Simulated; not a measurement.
## C (Fd-3m, 2 atoms in the cell): ε∞ against k divisions along a1, fitted and tested on a withheld row

System: C (Fd-3m, 2 atoms in the cell), 2 C in the cell. Cell as run: a = 2.497, b = 2.497, c = 2.497 Å, angles 60.0, 60.0, 60.0°, 2 atoms. From the study “C (Fd-3m, 2 atoms in the cell): the dielectric response against the k mesh”.

Method: DFT LDA, scalar-relativistic, plane waves, PAW; PAW set soft_1. Settings shared by all rows: cutoff 420 eV. The highest mode without the field stays within 1 cm⁻¹ of its last value from 8 divisions on. The PAW files were made for PBE; the program adapts parts of them to the functional of the run, but their partial waves stay those of PBE, an approximation that was not tested in this session. Only the zone centre was solved, so an instability at another wavevector cannot show here.

One cell throughout; the field response is solved on the k mesh of the run itself.

Results; the value marked ? is withheld:

```
k divisions along a1      ε∞
                   4  5.3154
                   6  5.6399
                   8  5.7311
                  10       ?
                  12  5.7616
                  14  5.7634
                  16  5.7639
                  20  5.7642
```

Q: Fit the rows given and predict the ε∞ at k divisions along a1 = 10.

**Law.** In an insulator the error of a k mesh falls about exponentially with the number of divisions N, so ε∞ is a straight line in u = exp(−N/N₀); trying N₀ in steps of 0.1 on the rows given, the residuals are least at N₀ = 1.5. Only rows from 6 divisions up are used. In symbols, ε∞ = c0 + c1 u.

**Fit.** Least squares on 6 rows: the means are 0.00393212 for u and 5.73735 for the value; the sums about the means are Sxx = 2.6614e-4 and Sxy = -0.00180397. So c1 = Sxy/Sxx = -6.77837 and c0 = 5.73735 − c1 × 0.00393212 = 5.764.

```
k divisions along a1  computed      fit  computed − fit
                   6    5.6399  5.63985         0.00005
                   8    5.7311  5.73127        -0.00017
                  12    5.7616  5.76173        -0.00013
                  14    5.7634  5.76340         0.00000
                  16    5.7639  5.76384         0.00006
                  20    5.7642  5.76399         0.00021
```

The intercept, 5.764, is this law's estimate for an infinitely dense mesh, but the densest mesh of the table has already passed it, so one exponential fails in the tail.

**Prediction.** At k divisions along a1 = 10 the law predicts 5.75537. The computed value is 5.7552, 0.00017 below the prediction (under 0.1 % of it). The row lies between fitted rows, so this is an interpolation. The miss is 1.4 times the rms residual of the fit, 0.00013.

Measured cost of this study's runs, whether or not they are used above (LDA, C, 2 atoms, cutoff 420 eV), all on 4 threads of AMD EPYC 7B13 (Zen 3), shared host:

| run | k-mesh | runs | wall time |
| --- | --- | --- | --- |
| cell relaxation | 10×10×10 | 1 | 0.76 s |
| cell relaxation | 12×12×12 | 2 | 0.66 to 0.68 s each |
| DFPT phonons | 4×4×4 | 1 | 0.77 s |
| DFPT phonons | 6×6×6 | 1 | 0.92 s |
| DFPT phonons | 8×8×8 | 1 | 1.1 s |
| DFPT phonons | 10×10×10 | 1 | 1.6 s |
| DFPT phonons | 12×12×12 | 1 | 2.4 s |
| DFPT phonons | 14×14×14 | 1 | 3.5 s |
| DFPT phonons | 16×16×16 | 1 | 4.8 s |
| DFPT phonons | 20×20×20 | 1 | 9 s |

[Logs are printed without paths, hosts, clocks, repeated set-up lines and the standing remarks that a program may print on its own settings, such as how far it seeks lower states.]

[Hosts, paths, dates, database ids (printed as entryN), source tags and the programs' standing remarks are cut or masked in the printed files.]
